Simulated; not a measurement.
## Preparing Li2CdCl4 (Imma) as a host crystal

Before any defect goes in: Li2CdCl4 (Imma) at rest, and how it screens a charge.

Main program and level: unnamed code; plane-wave PAW DFT, PBEsol; relaxation of the host's cell and atoms; PAW set soft_1, in the first sound run; inputs show where later runs differ.

## 1. The starting structure

The structure is orthorhombic, space group Imma (No. 74). The conventional cell has a = 7.457 Å, b = 7.664 Å, c = 10.506 Å, α = 90.00°, β = 90.00°, γ = 90.00°. Nearest to Li lie 4 Cl at 2.38 to 2.41 Å. Nearest to Li lie 6 Cl at 2.57 to 2.58 Å. Cd has 6 Cl at 2.59 to 2.66 Å nearest. Nearest to Cl lie 3 Li at 2.38 to 2.58 Å and 1 Cd at 2.59 Å. Nearest to Cl lie 2 Li at 2.41 to 2.57 Å and 2 Cd at 2.66 Å. Farther neighbours and most contacts between anions are not listed.

## 2. Host cell relaxation

Lattice and positions are set free, within the symmetry that the program keeps.

File cell/input.yaml:

```yaml
crystal:
  lattice:
    - [-3.7282794, 3.8319047, 5.2529342]
    - [3.7282794, -3.8319047, 5.2529342]
    - [3.7282794, 3.8319047, -5.2529342]
  atoms:
    - { symbol: Li, position: [0.88775131, 0.13775131, 0.75] }
    - { symbol: Li, position: [0.5, 0.0, 0.0] }
    - { symbol: Li, position: [0.5, 0.5, 0.5] }
    - { symbol: Li, position: [0.11224869, 0.86224869, 0.25] }
    - { symbol: Cd, position: [0.5, 0.5, 0.0] }
    - { symbol: Cd, position: [0.0, 0.5, 0.5] }
    - { symbol: Cl, position: [0.27034864, 0.25350381, 0.01684483] }
    - { symbol: Cl, position: [0.74505047, 0.24784777, 0.0027973] }
    - { symbol: Cl, position: [0.73665898, 0.25350381, 0.48315517] }
    - { symbol: Cl, position: [0.74505047, 0.74225317, 0.4972027] }
    - { symbol: Cl, position: [0.25494953, 0.25774683, 0.5027973] }
    - { symbol: Cl, position: [0.26334102, 0.74649619, 0.51684483] }
    - { symbol: Cl, position: [0.25494953, 0.75215223, 0.9972027] }
    - { symbol: Cl, position: [0.72965136, 0.74649619, 0.98315517] }
basis:
  ecutwfc: 420
  xc_grid: 2
hamiltonian:
  xc: pbesol
  pseudopotentials: { kind: paw, paw: { folder: soft_1 }, xc_functional: pbe }
kpoints:
  mp_grid: { grid: [5, 5, 5] }
scf:
  occupations: { method: fixed }
  max_iter: 100
relax:
  f_tol: 0.005
  max_steps: 60
  cell: {}
output:
  forces: true
  stress: true
checkpoint:
  write: "../cell.run"
  compress: false
  write_wavefunctions: false
  write_every: 100000
```

On the command line:

```bash
$ dft run input.yaml --threads 4 --pin off --max-ram 15073MiB --backend cpu --events-out ev --progress --plain --runs-dir out
```

Numbers of over 12 decimals in the logs are rounded to 6 here.

The program printed:

```text
[... repeated set-up lines and file paths are left out, and long positions are rounded to six places ...]
Engine: dft, aarch64-unknown-linux-gnu
Pseudopotentials: kind: paw
Pseudopotential: Li, paw, valence charge 3, recommended cutoff 420 eV (normal), soft_1/Li.paw
Pseudopotential: Cd, paw, valence charge 20, recommended cutoff 420 eV (normal), soft_1/Cd.paw
Pseudopotential: Cl, paw, valence charge 7, recommended cutoff 420 eV (normal), soft_1/Cl.paw
Functional definition: PBEsol
  exchange = pbesol_x
  correlation = pbesol_c
Crystal: 14 atoms, lattice volume = 300.182 Å³
Basis set: ecut = 420 eV, 5897 PW (Γ), exchange–correlation on 108×108×108 points (8 copies of the dense FFT grid, shifted against one another)
Bands: 68, of which v1, the nominal top of the filled ones, is band 54 counted from 1 (53 counted from 0)
Symmetry: 8 space group operations
Space group: Imma (ITA 74), of the structure as read, at distance tolerance 6.7e-5 Å
k-points: 27 of 125
Non-local potential: Li, projectors of the file, l = 0: 3, l = 1: 2, l = 2: 1
Non-local potential: Cd, projectors of the file, l = 0: 3, l = 1: 2, l = 2: 2, l = 3: 1
Non-local potential: Cl, projectors of the file, l = 0: 2, l = 1: 2, l = 2: 1
PAW form: soft (Blöchl's): semilocal exchange-correlation on the pseudo side does not see the compensation charge
PAW frozen core: Cd, regenerated for the run's functional, and the local potential with it (the file was generated under x = pbe(κ = 0.804, μ = 0.219515), c = pbe(β = 0.066725))
PAW frozen core: Cl, regenerated for the run's functional, and the local potential with it (the file was generated under x = pbe(κ = 0.804, μ = 0.219515), c = pbe(β = 0.066725))
PAW one-centre angular grid: Li, 110 points (default); XC on 64 Gauss nodes
PAW one-centre angular grid: Cd, 590 points (default); XC on 64 Gauss nodes
PAW one-centre angular grid: Cl, 110 points (default); XC on 64 Gauss nodes
Initial density: superposition of atomic densities (chi_scale 0.1, normalization cell, long waves kept (reshape's long-wave potential 0.21 eV rms))
Initial wavefunctions: pseudopotential atomic-orbital guess
Functional: x = pbesol(κ = 0.804, μ = 0.123457), c = pbesol(β = 0.046)
SCF iter   1: F=—  HF=-25696.089715 eV  |F-HF|=—  |Δ(HF+E_count)|=         —  Δρ=7.67e-2  dr2=2.29e1  ethr=3.10e-3  ⟨swp⟩=4.2  Hψ=6308  notcnv=0  defer=323
preconditioner: auto → Resta (q_TF=auto, 2.301 Å⁻¹)  ε∞=3.1  [insulator: Δε(μ)=2.529 eV  Ē_g=13.501 eV  n_scr=58 (ndim 8)  ℏωp=19.6 eV  f_vac=0.008  ε∞_Penn≈3.1]
SCF iter   2: F=—  HF=-25688.172807 eV  |F-HF|=—  |Δ(HF+E_count)|=    7.92e0  Δρ=1.64e-2  dr2=1.18e0  ethr=3.10e-3  ⟨swp⟩=4.9  Hψ=4035  notcnv=0  defer=310
SCF iter   3: F=—  HF=-25687.846333 eV  |F-HF|=—  |Δ(HF+E_count)|=   3.26e-1  Δρ=7.35e-3  dr2=1.83e-1  ethr=1.09e-3  ⟨swp⟩=3.0  Hψ=2952  notcnv=0  defer=216
automatic band count: iteration 3 solves 64 bands in place of 68: the levels show a gap, and the empty bands left out lie too high to hold charge; the band table lists the bands solved (type scf.n_extra_bands for more)
SCF iter   4: F=—  HF=-25687.820246 eV  |F-HF|=—  |Δ(HF+E_count)|=   2.61e-2  Δρ=1.52e-3  dr2=1.24e-2  ethr=1.69e-4  ⟨swp⟩=3.0  Hψ=3456  notcnv=0  defer=216
SCF iter   5: F=—  HF=-25687.823160 eV  |F-HF|=—  |Δ(HF+E_count)|=   2.91e-3  Δρ=5.00e-4  dr2=1.28e-3  ethr=1.15e-5  ⟨swp⟩=3.0  Hψ=2399  notcnv=0  defer=216
SCF iter   6: F=—  HF=-25687.824767 eV  |F-HF|=—  |Δ(HF+E_count)|=   1.61e-3  Δρ=1.37e-4  dr2=8.13e-5  ethr=1.19e-6  ⟨swp⟩=2.9  Hψ=3104  notcnv=0  defer=216
SCF iter   7: F=—  HF=-25687.824749 eV  |F-HF|=—  |Δ(HF+E_count)|=   1.89e-5  Δρ=4.33e-5  dr2=7.49e-6  ethr=7.53e-8  ⟨swp⟩=2.0  Hψ=2833  notcnv=0  defer=216
SCF iter   8: F=—  HF=-25687.824754 eV  |F-HF|=—  |Δ(HF+E_count)|=   4.97e-6  Δρ=1.26e-5  dr2=8.94e-7  ethr=6.94e-9  ⟨swp⟩=2.0  Hψ=2585  notcnv=0  defer=216
SCF iter   9: F=-25687.824754 eV  HF=-25687.824754 eV  |F-HF|=2.08e-8  |Δ(HF+E_count)|=   9.80e-7  Δρ=3.61e-6  dr2=6.29e-8  ethr=9.26e-11  ⟨swp⟩=3.6  Hψ=7566  notcnv=0
SCF 1 converged in 9 iterations: F = -25687.824754 eV  dr2 = 6.29e-8
  greatest PAW one-centre occupation: 1.000 electrons in one spin orbital (limit 2), on the Cd atom at site 4 (counted from 0), in its partial waves of l = 0
relax step   1: F+E_penalty+E_count = -25687.82475447 eV  Δ(F+E_penalty+E_count) = +0.000e0 eV  max|allowed force component| = 1.524e-1 eV/Å  Δτ_max = 0.0000 Å  P = -0.881 GPa  Ω = 300.182 Å³  (9 SCF iters, dr2 threshold 1.00e-7 eV, accepted)
[... the SCF cycles and remarks between the steps are left out from here to the last step ...]
relax step   2: F+E_penalty+E_count = -25687.84426408 eV  Δ(F+E_penalty+E_count) = -1.951e-2 eV  max|allowed force component| = 9.993e-2 eV/Å  Δτ_max = 0.0263 Å  P = +0.266 GPa  Ω = 294.325 Å³  energy of the carried Pulay correction = +3.786e-4 eV  (5 SCF iters, dr2 threshold 1.40e-6 eV, accepted)
relax step   3: F+E_penalty+E_count = -25687.84917305 eV  Δ(F+E_penalty+E_count) = -4.909e-3 eV  max|allowed force component| = 1.573e-2 eV/Å  Δτ_max = 0.0142 Å  P = -0.015 GPa  Ω = 294.821 Å³  energy of the carried Pulay correction = +3.461e-4 eV  (4 SCF iters, dr2 threshold 6.24e-7 eV, accepted)
relax step   4: F+E_penalty+E_count = -25687.84946084 eV  Δ(F+E_penalty+E_count) = -2.878e-4 eV  max|allowed force component| = 7.695e-3 eV/Å  Δτ_max = 0.0074 Å  P = -0.010 GPa  Ω = 294.675 Å³  energy of the carried Pulay correction = +3.556e-4 eV  (5 SCF iters, dr2 threshold 1.55e-8 eV, accepted)
relax step   5: F+E_penalty+E_count = -25687.84956661 eV  Δ(F+E_penalty+E_count) = -1.058e-4 eV  max|allowed force component| = 3.406e-3 eV/Å  Δτ_max = 0.0069 Å  P = +0.006 GPa  Ω = 294.505 Å³  energy of the carried Pulay correction = +3.668e-4 eV  (6 SCF iters, dr2 threshold 3.70e-9 eV, accepted)
Basis set: ecut = 420 eV, 5769 PW (Γ), exchange–correlation on 100×100×100 points (8 copies of the dense FFT grid, shifted against one another)
Initial wavefunctions: pseudopotential atomic-orbital guess (no wavefunctions were taken with the density)
iter 1 solved again at ethr=1.33e-6 eV; its pass at ethr=3.10e-3 eV (dr2=1.44e-3 eV) is discarded
SCF iter   1: F=—  HF=-25687.849299 eV  |F-HF|=—  |Δ(HF+E_count)|=         —  Δρ=1.74e-5  dr2=1.66e-7  ethr=1.33e-6  ⟨swp⟩=3.0  Hψ=10390  notcnv=0  defer=324
eigensolver tolerance schedule: the retry pair's looser diagonalisation over-reported the residual by 8663.42 of it (diagonalisation noise at an unbounded share of the residual, at the tolerance the schedule requests for it); [...]
SCF iter   2: F=—  HF=-25687.849197 eV  |F-HF|=—  |Δ(HF+E_count)|=   1.01e-4  Δρ=8.41e-6  dr2=4.99e-8  ethr=1.54e-10  ⟨swp⟩=3.9  Hψ=4405  notcnv=0  defer=324
SCF iter   3: F=—  HF=-25687.849197 eV  |F-HF|=—  |Δ(HF+E_count)|=   4.10e-8  Δρ=3.15e-6  dr2=6.19e-9  ethr=4.62e-11  ⟨swp⟩=2.1  Hψ=2337  notcnv=0  defer=324
SCF iter   4: F=—  HF=-25687.849197 eV  |F-HF|=—  |Δ(HF+E_count)|=   7.60e-9  Δρ=4.14e-7  dr2=2.51e-10  ethr=5.73e-12  ⟨swp⟩=2.7  Hψ=3101  notcnv=0  defer=324
SCF iter   5: F=-25687.849197 eV  HF=-25687.849197 eV  |F-HF|=7.28e-12  |Δ(HF+E_count)|=  1.82e-11  Δρ=1.06e-7  dr2=3.53e-11  ethr=1.00e-12  ⟨swp⟩=5.0  Hψ=6001  notcnv=0
SCF 6 converged in 5 iterations: F = -25687.849197 eV  dr2 = 3.53e-11
relax step   6: F+E_penalty+E_count = -25687.84919737 eV  Δ(F+E_penalty+E_count) = +3.692e-4 eV  max|allowed force component| = 3.375e-3 eV/Å  Δτ_max = 0.0000 Å  P = +0.006 GPa  Ω = 294.505 Å³  stress off target by 3.19e-2 GPa  SCF on the basis re-selected at this cell (its energy is not comparable with the rows above)  (5 SCF iters)
basis re-selected at this cell: Δ(F+E_penalty+E_count) = +3.692e-4 eV, ΔP = +0.000 GPa vs the last step (what re-selecting the basis moved, of the pressure what is left beyond the Pulay correction that the steps carried, after the strain that the cell walked [...]
SCF converged after 5 iterations
Free energy (F): -25687.849197 eV
Harris-Foulkes:  -25687.849197 eV  (|F-HF|=7.28e-12)
Internal energy: -25687.849197 eV  (E = F + TS)
E sigma→0 (E₀):  -25687.849197 eV
Fermi energy:    2.597891 eV
--- Per-component energies (eV) ---
  E_band       = -1606.848294
  E_kinetic    = 2167.840285
  E_local      = -12179.629046  (includes V_loc(G=0)·N_el)
  E_nonlocal   = 425.541798
  E_hartree    = 5277.724591
  E_xc         = -1197.444927
  E_vxc        = -1365.599451  (∫ρ·V_xc dr)
  E_paw        = -13286.758551  (= ΣΔE_a)
  E_vpaw       = -1210.453417  (= ΣTr[D̂ρ^β])
  E_aug_tail   = 0.002507  (compensation charges beyond the density's cutoff)
  E_ewald      = -6896.437232
  E_core_change = 1.311379  (= ΣΔE_core)
  E_smearing   = -0.000000  (= −TS)
  E_closure    = -0.000000  (closes the sum)
  Σ components = -25687.849197   (vs F -25687.849197, Δ=0.00e0)
--- Forces (eV/Å), atoms counted from 1 ---
  atom   1  Li    -0.00000000    -0.00000000    -0.00032654
  atom   2  Li    -0.00000000     0.00000000    -0.00000000
  atom   3  Li    -0.00000000     0.00000000    -0.00000000
  atom   4  Li     0.00000000     0.00000000     0.00032654
  atom   5  Cd     0.00000000     0.00000000     0.00000000
  atom   6  Cd     0.00000000    -0.00000000    -0.00000000
  atom   7  Cl    -0.00000000    -0.00052613    -0.00270037
  atom   8  Cl     0.00337532     0.00000000     0.00031955
  atom   9  Cl    -0.00000000     0.00052613    -0.00270037
  atom  10  Cl    -0.00337532    -0.00000000     0.00031955
  atom  11  Cl     0.00337532     0.00000000    -0.00031955
  atom  12  Cl     0.00000000    -0.00052613     0.00270037
  atom  13  Cl    -0.00337532     0.00000000    -0.00031955
  atom  14  Cl     0.00000000     0.00052613     0.00270037
  max |Σ_I F_I| component: 2.60e-18 eV/Å
--- Stress (GPa, compression-positive) ---
       -0.004027       0.000000       0.000000
        0.000000      -0.010419      -0.000000
        0.000000      -0.000000       0.031913
  P = ⅓ Tr σ = 0.0058 GPa (0.058 kbar)
--- Relaxed structure (5 steps of the walk, 5 accepted, 1 SCFs on fresh bases) ---
  F+E_penalty+E_count = -25687.84919737 eV   max|allowed force component| = 3.375e-3 eV/Å   (the final SCF, on the basis selected at the relaxed cell)
  cell:  # Å, volume = 294.5048 Å³
    - [-3.690536, 3.810798, 5.235125]
    - [3.690536, -3.810798, 5.235125]
    - [3.690536, 3.810798, -5.235125]
  atoms:
    - { symbol: Li, position: [0.892113, 0.142113, 0.750000] }
    - { symbol: Li, position: [0.5, 0.0, 5.551115123125783e-17] }
    - { symbol: Li, position: [0.5, 0.5, 0.5] }
    - { symbol: Li, position: [0.107887, 0.857887, 0.250000] }
    - { symbol: Cd, position: [0.5, 0.5, 0] }
    - { symbol: Cd, position: [0, 0.5, 0.5] }
    - { symbol: Cl, position: [0.273980, 0.255168, 0.018812] }
    - { symbol: Cl, position: [0.746219, 0.249327, 0.003108] }
    - { symbol: Cl, position: [0.736356, 0.255168, 0.481188] }
    - { symbol: Cl, position: [0.746219, 0.743111, 0.496892] }
    - { symbol: Cl, position: [0.253781, 0.256889, 0.503108] }
    - { symbol: Cl, position: [0.263644, 0.744832, 0.518812] }
    - { symbol: Cl, position: [0.253781, 0.750673, 0.996892] }
    - { symbol: Cl, position: [0.726020, 0.744832, 0.981188] }
```

It took 33 s on 4 threads of Arm Neoverse V2, shared host; peak memory 1 GiB; 2.1 min of CPU time.

Step by step:

| step | energy less that of the first step (eV) | largest force component (eV/Å) | pressure (GPa) | volume (Å³) |
| --- | --- | --- | --- | --- |
| 1 | 0.0000 | 0.1524 | -0.88 | 300.18 |
| 2 | -0.0195 | 0.0999 | 0.27 | 294.33 |
| 3 | -0.0244 | 0.0157 | -0.02 | 294.82 |
| 4 | -0.0247 | 0.0077 | -0.01 | 294.67 |
| 5 | -0.0248 | 0.0034 | 0.01 | 294.50 |
| 6* | -0.0244 | 0.0034 | 0.01 | 294.50 |

Relaxation steps marked * repeat the geometry before them on a plane-wave basis chosen anew for their cell, so energy and pressure can jump there.

Forces are held to the 8 operations that the run works with; a distortion that breaks them can't arise in this run.

| conventional cell, symmetrised | before | after | change |
| --- | --- | --- | --- |
| a (Å) | 7.457 | 7.381 | -1.0 % |
| b (Å) | 7.664 | 7.622 | -0.6 % |
| c (Å) | 10.506 | 10.470 | -0.3 % |
| volume (Å³/atom) | 21.44 | 21.04 | -1.9 % |

The atoms that moved most (Å, as changes of fractional coordinates times the final cell):

| atom | dx | dy | dz | length |
| --- | --- | --- | --- | --- |
| Li1 | 0.000 | 0.000 | 0.046 | 0.046 |
| Li4 | 0.000 | 0.000 | -0.046 | 0.046 |
| Cl7 | 0.000 | 0.015 | 0.017 | 0.023 |
| Cl9 | 0.000 | -0.015 | 0.017 | 0.023 |
| Cl12 | 0.000 | 0.015 | -0.017 | 0.023 |
| Cl14 | 0.000 | -0.015 | -0.017 | 0.023 |
| Cl8 | 0.002 | 0.000 | 0.012 | 0.012 |
| Cl13 | -0.002 | 0.000 | -0.012 | 0.012 |

This step gave:

```
pressure : 0.005822 GPa
```

The relaxation ends with a largest force component of 0.0034 eV/Å and a pressure of 0.01 GPa.

(Continued in part 2 of 3.)

[Logs are printed without paths, hosts, clocks, repeated set-up lines and the standing remarks that a program may print on its own settings, such as how far it seeks lower states.]

[Hosts, paths, dates, database ids (printed as entryN), source tags and the programs' standing remarks are cut or masked in the printed files.]

[Runs of the host that timed out are not shown.]

[For some hosts the program warned that the k-mesh of the response run may be too coarse for force constants and the static dielectric constant; such warnings are not always shown.]
